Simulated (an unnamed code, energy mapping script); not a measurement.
# CoTe2 (Mattagamite): energy mapping under LDA+U (3.5 eV), part 2 of 2

Aim: the exchange couplings of CoTe2 (Mattagamite) from the energies of a few collinear orders, and the ordering temperature that they give.

LDA with U = 3.5 eV on Co d, ortho-atomic projectors; plane waves, U on orthogonalised atomic orbitals unless named otherwise, collinear spin, no spin–orbit coupling.

So far. Step 4 (Order 3: parallel, cell B of 6 atoms): The run ends ferromagnetic. For each magnetic atom its energy differs from the parallel run of the first cell by 0.39 meV, an error that one common reference would have brought in. Step 5 (Order 4: compensated +−, cell B of 6 atoms): The run ends antiferromagnetic, 122.33 meV a magnetic atom above the parallel order of its cell (energies taken at zero occupation width, not the printed F).

The database entry behind the starting cell is an old determination (1938), so it need not match the best structure at ambient conditions.

## Step 6: Run 5 (parallel; cell C, 12 atoms)

A new cell needs its own zero of energy.

The input, input.yaml:

```yaml
crystal:
  lattice:
    - [0.0, 0.0, -3.882]
    - [5.301, 6.298, 0.0]
    - [5.301, -6.298, 0.0]
  atoms:
    - { symbol: Co, position: [0.0, 0.0, 0.0], spin: 3.0 }
    - { symbol: Co, position: [0.0, 0.5, 0.5], spin: 3.0 }
    - { symbol: Co, position: [0.5, 0.5, 0.0], spin: 3.0 }
    - { symbol: Co, position: [0.5, 0.0, 0.5], spin: 3.0 }
    - { symbol: Te, position: [0.0, 0.29, 0.93] }
    - { symbol: Te, position: [0.0, 0.79, 0.43] }
    - { symbol: Te, position: [0.5, 0.57, 0.71] }
    - { symbol: Te, position: [0.5, 0.07, 0.21] }
    - { symbol: Te, position: [0.0, 0.71, 0.07] }
    - { symbol: Te, position: [0.0, 0.21, 0.57] }
    - { symbol: Te, position: [0.5, 0.43, 0.29] }
    - { symbol: Te, position: [0.5, 0.93, 0.79] }
magnetization:
  spin_polarized: true
kpoints:
  mp_grid: { grid: [10, 5, 5] }
hamiltonian:
  xc: lda
  hubbard:
    sites:
      - { species: Co, l: d, u_eff: 3.5 }
      - { site: 0, l: d, u_eff: 3.5, starting_ns: [{ spin: up, occupation_matrix: co1_major }, { spin: down, occupation_matrix: co1_minor }] }
      - { site: 1, l: d, u_eff: 3.5, starting_ns: [{ spin: up, occupation_matrix: co1_major }, { spin: down, occupation_matrix: co1_minor }] }
      - { site: 2, l: d, u_eff: 3.5, starting_ns: [{ spin: up, occupation_matrix: co2_major }, { spin: down, occupation_matrix: co2_minor }] }
      - { site: 3, l: d, u_eff: 3.5, starting_ns: [{ spin: up, occupation_matrix: co2_major }, { spin: down, occupation_matrix: co2_minor }] }
    projectors: ortho-atomic
    occupation_matrices:
      co1_major:
        matrix:
          - [0.932, 0.0, 0.0, -0.029, 0.04]
          - [0.0, 0.901, 0.03, 0.0, 0.0]
          - [0.0, 0.03, 0.935, 0.0, 0.0]
          - [-0.029, 0.0, 0.0, 0.932, 0.028]
          - [0.04, 0.0, 0.0, 0.028, 0.915]
      co1_minor:
        matrix:
          - [0.833, 0.0, 0.0, -0.124, 0.194]
          - [0.0, 0.454, 0.244, 0.0, 0.0]
          - [0.0, 0.244, 0.776, 0.0, 0.0]
          - [-0.124, 0.0, 0.0, 0.781, 0.184]
          - [0.194, 0.0, 0.0, 0.184, 0.632]
      co2_major:
        matrix:
          - [0.932, 0.0, 0.0, -0.029, -0.04]
          - [0.0, 0.901, -0.03, 0.0, 0.0]
          - [0.0, -0.03, 0.935, 0.0, 0.0]
          - [-0.029, 0.0, 0.0, 0.932, -0.028]
          - [-0.04, 0.0, 0.0, -0.028, 0.915]
      co2_minor:
        matrix:
          - [0.833, 0.0, 0.0, -0.124, -0.194]
          - [0.0, 0.454, -0.244, 0.0, 0.0]
          - [0.0, -0.244, 0.776, 0.0, 0.0]
          - [-0.124, 0.0, 0.0, 0.781, -0.184]
          - [-0.194, 0.0, 0.0, -0.184, 0.632]
scf:
  occupations: { method: fermi_dirac, width: 0.05 }
output:
  eigenvalues: true
```

Command:

```sh
dft run input.yaml --threads 8 --pin off --max-ram 61440MiB --backend cuda --events-out ev --progress --plain --runs-dir out
```

Numbers of over 12 decimals in the logs are rounded to 6 here.

The log of the run:

```text
[...]
Crystal: 12 atoms, lattice volume = 259.207 Å³
Basis set: ecut = 420 eV, 5101 PW (Γ)
Bands: 125, of which v1, the nominal top of the filled ones, is band 98 counted from 1 (97 counted from 0)
Symmetry: 16 space group operations
[...]
k-points: 54 of 250
[...]
Starting moments: Σ|m| = 12 μB on 4 of 12 sites
[...]
SCF iter  10: F=—  HF=-74862.884498 eV  |F-HF|=—  |Δ(HF+E_count)|=   3.12e-4  Δρ=1.13e-3 (↑1.13e-3 ↓7.22e-4)  dr2=5.16e-3  dr2_m=1.30e-4  M=4.002 μB ∫|m|=5.632 μB  β_m=0.65  ethr=9.13e-7  ⟨swp⟩=2.0  Hψ=24853  notcnv=0  defer=1673
[...]
SCF 1 converged in 15 iterations: F = -74862.886741 eV  dr2 = 9.04e-8
[...]
SCF converged after 15 iterations
[...]
Occupation matrices written to <dir>
```

The job ended after 3.3 s (1 × NVIDIA GB200 with 8 threads of Arm Neoverse V2, shared host; peak memory 1.7 GiB; 13 s of CPU time).

The run ends ferromagnetic. For each magnetic atom its energy differs from the parallel run of the first cell by 2.08 meV, an error that one common reference would have brought in.

## Step 7: Compensated +−+− start in cell C (12 atoms)

This order reverses 0 of the 2 neighbours at 3.88 Å, 4 of the 8 neighbours at 4.55 Å and 2 of the 2 neighbours at 5.30 Å, counted for an average magnetic atom.

input.yaml, as its differences from that of step 6:

```diff
@@ -7,5 +7,5 @@
     - { symbol: Co, position: [0.0, 0.0, 0.0], spin: 3.0 }
-    - { symbol: Co, position: [0.0, 0.5, 0.5], spin: 3.0 }
+    - { symbol: Co, position: [0.0, 0.5, 0.5], spin: -3.0 }
     - { symbol: Co, position: [0.5, 0.5, 0.0], spin: 3.0 }
-    - { symbol: Co, position: [0.5, 0.0, 0.5], spin: 3.0 }
+    - { symbol: Co, position: [0.5, 0.0, 0.5], spin: -3.0 }
     - { symbol: Te, position: [0.0, 0.29, 0.93] }
@@ -28,5 +28,5 @@
       - { site: 0, l: d, u_eff: 3.5, starting_ns: [{ spin: up, occupation_matrix: co1_major }, { spin: down, occupation_matrix: co1_minor }] }
-      - { site: 1, l: d, u_eff: 3.5, starting_ns: [{ spin: up, occupation_matrix: co1_major }, { spin: down, occupation_matrix: co1_minor }] }
+      - { site: 1, l: d, u_eff: 3.5, starting_ns: [{ spin: up, occupation_matrix: co1_minor }, { spin: down, occupation_matrix: co1_major }] }
       - { site: 2, l: d, u_eff: 3.5, starting_ns: [{ spin: up, occupation_matrix: co2_major }, { spin: down, occupation_matrix: co2_minor }] }
-      - { site: 3, l: d, u_eff: 3.5, starting_ns: [{ spin: up, occupation_matrix: co2_major }, { spin: down, occupation_matrix: co2_minor }] }
+      - { site: 3, l: d, u_eff: 3.5, starting_ns: [{ spin: up, occupation_matrix: co2_minor }, { spin: down, occupation_matrix: co2_major }] }
     projectors: ortho-atomic
```

The log of the run:

```text
[...]
Crystal: 12 atoms, lattice volume = 259.207 Å³
Basis set: ecut = 420 eV, 5101 PW (Γ)
Bands: 125, of which v1, the nominal top of the filled ones, is band 98 counted from 1 (97 counted from 0)
Symmetry: 4 space group operations
[...]
k-points: 78 of 250
[...]
Starting moments: Σ|m| = 12 μB on 4 of 12 sites
[...]
SCF iter   9: F=—  HF=-74862.478157 eV  |F-HF|=—  |Δ(HF+E_count)|=   2.05e-1  Δρ=7.51e-3 (↑7.51e-3 ↓7.51e-3)  dr2=2.38e-2  dr2_m=1.30e-1  M=0.000 μB ∫|m|=5.453 μB  β_m=0.46  ethr=2.75e-5  ⟨swp⟩=2.3  Hψ=37665  notcnv=0  defer=2612
[...]
SCF 1 converged in 25 iterations: F = -74862.510586 eV  dr2 = 8.64e-9
[...]
SCF converged after 25 iterations
[...]
Occupation matrices written to <dir>
```

Elapsed: 5.6 s, on 1 × NVIDIA GB200 with 8 threads; peak memory 1.8 GiB; 25 s of CPU time.

The run ends antiferromagnetic, 96.67 meV a magnetic atom above the parallel order of its cell (energies taken at zero occupation width, not the printed F).

## Step 8: Order 7: uncompensated +++−, cell C of 12 atoms

This order reverses 0 of the 2 neighbours at 3.88 Å, 4 of the 8 neighbours at 4.55 Å and 1 of the 2 neighbours at 5.30 Å, counted for an average magnetic atom.

input.yaml, as its differences from that of step 7:

```diff
@@ -7,3 +7,3 @@
     - { symbol: Co, position: [0.0, 0.0, 0.0], spin: 3.0 }
-    - { symbol: Co, position: [0.0, 0.5, 0.5], spin: -3.0 }
+    - { symbol: Co, position: [0.0, 0.5, 0.5], spin: 3.0 }
     - { symbol: Co, position: [0.5, 0.5, 0.0], spin: 3.0 }
@@ -28,3 +28,3 @@
       - { site: 0, l: d, u_eff: 3.5, starting_ns: [{ spin: up, occupation_matrix: co1_major }, { spin: down, occupation_matrix: co1_minor }] }
-      - { site: 1, l: d, u_eff: 3.5, starting_ns: [{ spin: up, occupation_matrix: co1_minor }, { spin: down, occupation_matrix: co1_major }] }
+      - { site: 1, l: d, u_eff: 3.5, starting_ns: [{ spin: up, occupation_matrix: co1_major }, { spin: down, occupation_matrix: co1_minor }] }
       - { site: 2, l: d, u_eff: 3.5, starting_ns: [{ spin: up, occupation_matrix: co2_major }, { spin: down, occupation_matrix: co2_minor }] }
```

The log of the run:

```text
[...]
Crystal: 12 atoms, lattice volume = 259.207 Å³
Basis set: ecut = 420 eV, 5101 PW (Γ)
Bands: 125, of which v1, the nominal top of the filled ones, is band 98 counted from 1 (97 counted from 0)
Symmetry: 4 space group operations
[...]
k-points: 78 of 250
[...]
Starting moments: Σ|m| = 12 μB on 4 of 12 sites
[...]
SCF iter  49: F=—  HF=-74862.910787 eV  |F-HF|=—  |Δ(HF+E_count)|=   2.79e-1  Δρ=7.59e-3 (↑7.59e-3 ↓4.19e-3)  dr2=3.41e-1  dr2_m=9.08e-3  M=4.003 μB ∫|m|=5.516 μB  ethr=1.57e-7  ⟨swp⟩=7.3  Hψ=150693  notcnv=0
[...]
SCF 1 converged in 55 iterations: F = -74862.886741 eV  dr2 = 5.72e-9
[...]
SCF converged after 55 iterations
[...]
Occupation matrices written to <dir>
```

Elapsed: 42 s, on 1 × NVIDIA GB200 with 8 threads; peak memory 6 GiB; 2.6 min of CPU time.

The run ends ferromagnetic, not as typed: a moment turned or collapsed in the SCF or in the program's search for a lower state.

## Step 9: Parallel start in cell D (12 atoms)

A new cell needs its own zero of energy.

This run holds the same structure in another cell (b 8.232 → 5.301 Å, c 8.232 → 12.596 Å, α 99.8 → 90.0°).

input.yaml, as its differences from that of step 8:

```diff
@@ -2,18 +2,18 @@
   lattice:
-    - [0.0, 0.0, -3.882]
-    - [5.301, 6.298, 0.0]
-    - [5.301, -6.298, 0.0]
+    - [0.0, 0.0, 3.882]
+    - [5.301, 0.0, 0.0]
+    - [0.0, 12.596, 0.0]
   atoms:
     - { symbol: Co, position: [0.0, 0.0, 0.0], spin: 3.0 }
-    - { symbol: Co, position: [0.0, 0.5, 0.5], spin: 3.0 }
-    - { symbol: Co, position: [0.5, 0.5, 0.0], spin: 3.0 }
-    - { symbol: Co, position: [0.5, 0.0, 0.5], spin: -3.0 }
-    - { symbol: Te, position: [0.0, 0.29, 0.93] }
-    - { symbol: Te, position: [0.0, 0.79, 0.43] }
-    - { symbol: Te, position: [0.5, 0.57, 0.71] }
-    - { symbol: Te, position: [0.5, 0.07, 0.21] }
-    - { symbol: Te, position: [0.0, 0.71, 0.07] }
-    - { symbol: Te, position: [0.0, 0.21, 0.57] }
-    - { symbol: Te, position: [0.5, 0.43, 0.29] }
-    - { symbol: Te, position: [0.5, 0.93, 0.79] }
+    - { symbol: Co, position: [0.0, 0.0, 0.5], spin: 3.0 }
+    - { symbol: Co, position: [0.5, 0.5, 0.25], spin: 3.0 }
+    - { symbol: Co, position: [0.5, 0.5, 0.75], spin: 3.0 }
+    - { symbol: Te, position: [0.0, 0.22, 0.18] }
+    - { symbol: Te, position: [0.0, 0.22, 0.68] }
+    - { symbol: Te, position: [0.5, 0.28, 0.43] }
+    - { symbol: Te, position: [0.5, 0.28, 0.93] }
+    - { symbol: Te, position: [0.0, 0.78, 0.32] }
+    - { symbol: Te, position: [0.0, 0.78, 0.82] }
+    - { symbol: Te, position: [0.5, 0.72, 0.07] }
+    - { symbol: Te, position: [0.5, 0.72, 0.57] }
 magnetization:
@@ -21,3 +21,3 @@
 kpoints:
-  mp_grid: { grid: [10, 5, 5] }
+  mp_grid: { grid: [10, 8, 3] }
 hamiltonian:
@@ -30,3 +30,3 @@
       - { site: 2, l: d, u_eff: 3.5, starting_ns: [{ spin: up, occupation_matrix: co2_major }, { spin: down, occupation_matrix: co2_minor }] }
-      - { site: 3, l: d, u_eff: 3.5, starting_ns: [{ spin: up, occupation_matrix: co2_minor }, { spin: down, occupation_matrix: co2_major }] }
+      - { site: 3, l: d, u_eff: 3.5, starting_ns: [{ spin: up, occupation_matrix: co2_major }, { spin: down, occupation_matrix: co2_minor }] }
     projectors: ortho-atomic
```

The log of the run:

```text
[...]
Crystal: 12 atoms, lattice volume = 259.207 Å³
Basis set: ecut = 420 eV, 5087 PW (Γ)
Bands: 125, of which v1, the nominal top of the filled ones, is band 98 counted from 1 (97 counted from 0)
Symmetry: 16 space group operations
[...]
k-points: 60 of 240
[...]
Starting moments: Σ|m| = 12 μB on 4 of 12 sites
[...]
SCF iter  10: F=—  HF=-74862.891488 eV  |F-HF|=—  |Δ(HF+E_count)|=   8.71e-5  Δρ=1.16e-3 (↑1.16e-3 ↓7.73e-4)  dr2=5.70e-3  dr2_m=1.21e-4  M=4.002 μB ∫|m|=5.636 μB  β_m=0.64  ethr=1.43e-6  ⟨swp⟩=2.0  Hψ=27834  notcnv=0  defer=1650
[...]
SCF 1 converged in 15 iterations: F = -74862.892364 eV  dr2 = 8.35e-8
[...]
SCF converged after 15 iterations
[...]
Occupation matrices written to <dir>
```

The job ended after 3.9 s (1 × NVIDIA GB200 with 8 threads; peak memory 1.9 GiB).

The run ends ferromagnetic. For each magnetic atom its energy differs from the parallel run of the first cell by 0.39 meV, an error that one common reference would have brought in.

## Step 10: Run 9 (compensated +−+−; cell D, 12 atoms)

This order reverses 0 of the 2 neighbours at 3.88 Å, 4 of the 8 neighbours at 4.55 Å and 0 of the 2 neighbours at 5.30 Å, counted for an average magnetic atom.

input.yaml, as its differences from that of step 9:

```diff
@@ -7,5 +7,5 @@
     - { symbol: Co, position: [0.0, 0.0, 0.0], spin: 3.0 }
-    - { symbol: Co, position: [0.0, 0.0, 0.5], spin: 3.0 }
+    - { symbol: Co, position: [0.0, 0.0, 0.5], spin: -3.0 }
     - { symbol: Co, position: [0.5, 0.5, 0.25], spin: 3.0 }
-    - { symbol: Co, position: [0.5, 0.5, 0.75], spin: 3.0 }
+    - { symbol: Co, position: [0.5, 0.5, 0.75], spin: -3.0 }
     - { symbol: Te, position: [0.0, 0.22, 0.18] }
@@ -28,5 +28,5 @@
       - { site: 0, l: d, u_eff: 3.5, starting_ns: [{ spin: up, occupation_matrix: co1_major }, { spin: down, occupation_matrix: co1_minor }] }
-      - { site: 1, l: d, u_eff: 3.5, starting_ns: [{ spin: up, occupation_matrix: co1_major }, { spin: down, occupation_matrix: co1_minor }] }
+      - { site: 1, l: d, u_eff: 3.5, starting_ns: [{ spin: up, occupation_matrix: co1_minor }, { spin: down, occupation_matrix: co1_major }] }
       - { site: 2, l: d, u_eff: 3.5, starting_ns: [{ spin: up, occupation_matrix: co2_major }, { spin: down, occupation_matrix: co2_minor }] }
-      - { site: 3, l: d, u_eff: 3.5, starting_ns: [{ spin: up, occupation_matrix: co2_major }, { spin: down, occupation_matrix: co2_minor }] }
+      - { site: 3, l: d, u_eff: 3.5, starting_ns: [{ spin: up, occupation_matrix: co2_minor }, { spin: down, occupation_matrix: co2_major }] }
     projectors: ortho-atomic
```

The log of the run:

```text
[...]
Crystal: 12 atoms, lattice volume = 259.207 Å³
Basis set: ecut = 420 eV, 5087 PW (Γ)
Bands: 125, of which v1, the nominal top of the filled ones, is band 98 counted from 1 (97 counted from 0)
Symmetry: 4 space group operations
[...]
k-points: 60 of 240 (time reversal used)
[...]
Starting moments: Σ|m| = 12 μB on 4 of 12 sites
[...]
SCF iter   9: F=—  HF=-74862.559763 eV  |F-HF|=—  |Δ(HF+E_count)|=   1.54e-2  Δρ=2.42e-3 (↑2.42e-3 ↓2.34e-3)  dr2=2.67e-2  dr2_m=7.26e-3  M=-0.001 μB ∫|m|=5.199 μB  β_m=0.90  ethr=3.14e-6  ⟨swp⟩=2.0  Hψ=30240  notcnv=0  defer=2040
[...]
SCF 1 converged in 17 iterations: F = -74862.562756 eV  dr2 = 8.83e-8
[...]
SCF converged after 17 iterations
[...]
Occupation matrices written to <dir>
```

It took 4.2 s on 1 × NVIDIA GB200 with 8 threads; peak memory 1.9 GiB; 9.8 s of CPU time.

The run ends antiferromagnetic, 85.89 meV a magnetic atom above the parallel order of its cell (energies taken at zero occupation width, not the printed F).

## Step 11: Uncompensated +++− start in cell D (12 atoms)

This order reverses 0 of the 2 neighbours at 3.88 Å, 4 of the 8 neighbours at 4.55 Å and 0 of the 2 neighbours at 5.30 Å, counted for an average magnetic atom.

input.yaml, as its differences from that of step 10:

```diff
@@ -7,3 +7,3 @@
     - { symbol: Co, position: [0.0, 0.0, 0.0], spin: 3.0 }
-    - { symbol: Co, position: [0.0, 0.0, 0.5], spin: -3.0 }
+    - { symbol: Co, position: [0.0, 0.0, 0.5], spin: 3.0 }
     - { symbol: Co, position: [0.5, 0.5, 0.25], spin: 3.0 }
@@ -28,3 +28,3 @@
       - { site: 0, l: d, u_eff: 3.5, starting_ns: [{ spin: up, occupation_matrix: co1_major }, { spin: down, occupation_matrix: co1_minor }] }
-      - { site: 1, l: d, u_eff: 3.5, starting_ns: [{ spin: up, occupation_matrix: co1_minor }, { spin: down, occupation_matrix: co1_major }] }
+      - { site: 1, l: d, u_eff: 3.5, starting_ns: [{ spin: up, occupation_matrix: co1_major }, { spin: down, occupation_matrix: co1_minor }] }
       - { site: 2, l: d, u_eff: 3.5, starting_ns: [{ spin: up, occupation_matrix: co2_major }, { spin: down, occupation_matrix: co2_minor }] }
```

The log of the run:

```text
[...]
Crystal: 12 atoms, lattice volume = 259.207 Å³
Basis set: ecut = 420 eV, 5087 PW (Γ)
Bands: 125, of which v1, the nominal top of the filled ones, is band 98 counted from 1 (97 counted from 0)
Symmetry: 4 space group operations
[...]
k-points: 78 of 240
[...]
Starting moments: Σ|m| = 12 μB on 4 of 12 sites
[...]
SCF iter  43: F=—  HF=-74862.643101 eV  |F-HF|=—  |Δ(HF+E_count)|=   2.44e-4  Δρ=3.36e-4 (↑3.36e-4 ↓1.40e-4)  dr2=4.19e-4  dr2_m=5.30e-5  M=2.889 μB ∫|m|=4.659 μB  ethr=1.15e-7  ⟨swp⟩=5.3  Hψ=103990  notcnv=0
[...]
SCF 1 converged in 51 iterations: F = -74862.892364 eV  dr2 = 2.44e-8
[...]
SCF converged after 51 iterations
[...]
Occupation matrices written to <dir>
```

It took 63 s on 1 × NVIDIA GB200 with 8 threads; peak memory 6.3 GiB.

The run ends ferromagnetic, not as typed: a moment turned or collapsed in the SCF or in the program's search for a lower state.

## Step 12: From energies to couplings

Each energy difference is a sum of couplings weighted by the pairs that the order reverses. A few near shells are fitted to the differences by least squares. Energies are those extrapolated to zero occupation width, not the free energies F.

The orders side by side; each is measured from the parallel order in the same cell and on the same mesh:

```csv
order,atoms,energy (meV a magnetic atom),moments (μB),moments kept as typed,"opposed neighbours at 3.88, 4.55, 5.30 Å"
parallel in cell A,12,0.00,1.16,yes,"0, 0, 0"
compensated +−+− in cell A,12,113.23,1.03,yes,"2, 4, 0"
parallel in cell B,6,0.00,1.16,yes,"0, 0, 0"
compensated +− in cell B,6,122.33,1.01,yes,"0, 8, 0"
parallel in cell C,12,0.00,1.16,yes,"0, 0, 0"
compensated +−+− in cell C,12,96.67,0.93 to 1.13,yes,"0, 4, 2"
uncompensated +++− in cell C (typed; ended ferromagnetic),12,0.00,1.16,no,"0, 4, 1"
parallel in cell D,12,0.00,1.16,yes,"0, 0, 0"
compensated +−+− in cell D,12,85.89,1.05,yes,"0, 4, 0"
uncompensated +++− in cell D (typed; ended ferromagnetic),12,0.00,1.16,no,"0, 4, 0"
```

The Heisenberg fit (each pair counts twice, positive J is ferromagnetic):

```
 pair  distance (Å)  neighbours  J (meV)
Co–Co          3.88           2     11.8
Co–Co          4.55           8     8.26
Co–Co          5.30           2     7.64
```

These orders cannot tell some unfitted shells from fitted ones: the value at 3.88 Å holds J(3.88) + 2 J(6.57), the value at 4.55 Å holds J(4.55) + J(7.13) and the value at 5.30 Å holds J(5.30) + 2 J(6.57); other unfitted shells add to the values wholly or in part. No temperature is drawn.

Adding the shell at 6.30 Å gives 6.8, 7.6, 2.7 and 6.2 meV, an exact solve that tests nothing.

Limits of this fit: moments change by up to 19 % between orders; it misses the energies by up to 20 meV, so no temperature is drawn; some orders lost their moments or signs, so no temperature is drawn from a model of fixed moments; 2 of the orders did not finish or lost their signs.

## Step 13: Summary of results

- lowest order tried: parallel
- largest fitted value (a combination of shells), Co–Co at 3.88 Å: 11.8 meV

In words: Of the orders tried, CoTe2 (Mattagamite) prefers parallel moments under LDA+U (3.5 eV). The largest fitted value is 12 meV, at 3.88 Å. It is a combination of shells that these orders cannot split, so neither its size nor its sign can be laid on that pair alone. The orders also reverse pairs at 6.30, 6.57 and 7.13 Å, which are not fitted, so the fitted values hold their part too. No fitted order reverses the pairs at 7.76 Å, so their coupling is unknown and is set to zero in the model. With 4 differences for 3 couplings the fit misses by 20 meV at most, which is not small: farther shells, terms beyond the Heisenberg form or the mesh can cause that. In the fitted orders moments change by up to 19 % against the parallel run of the same cell, so a model of fixed spins is doubtful here. Orders that lost their signs are left out of the fit. Every order is gapless on its mesh at this level. In a metal exchange reaches farther, and a short model of fixed moments is less apt. With a near shell that the orders cannot separate, no temperature is given. Some orders lost their moments or signs, so a model of fixed moments fits this crystal badly and no temperature is given.

[Logs and program files are shortened in this print: banners, set-up blocks, solver, clock and traceback lines can be left out without a mark of their own.]

[Logs are printed without paths, hosts, clocks, repeated set-up lines and the standing remarks that a program may print on its own settings, such as how far it seeks lower states.]

[Hosts, paths, dates, database ids (printed as entryN), source tags and the programs' standing remarks are cut or masked in the printed files.]

[Where a cell is said to come from a database of computed structures, the database is the Materials Project.]
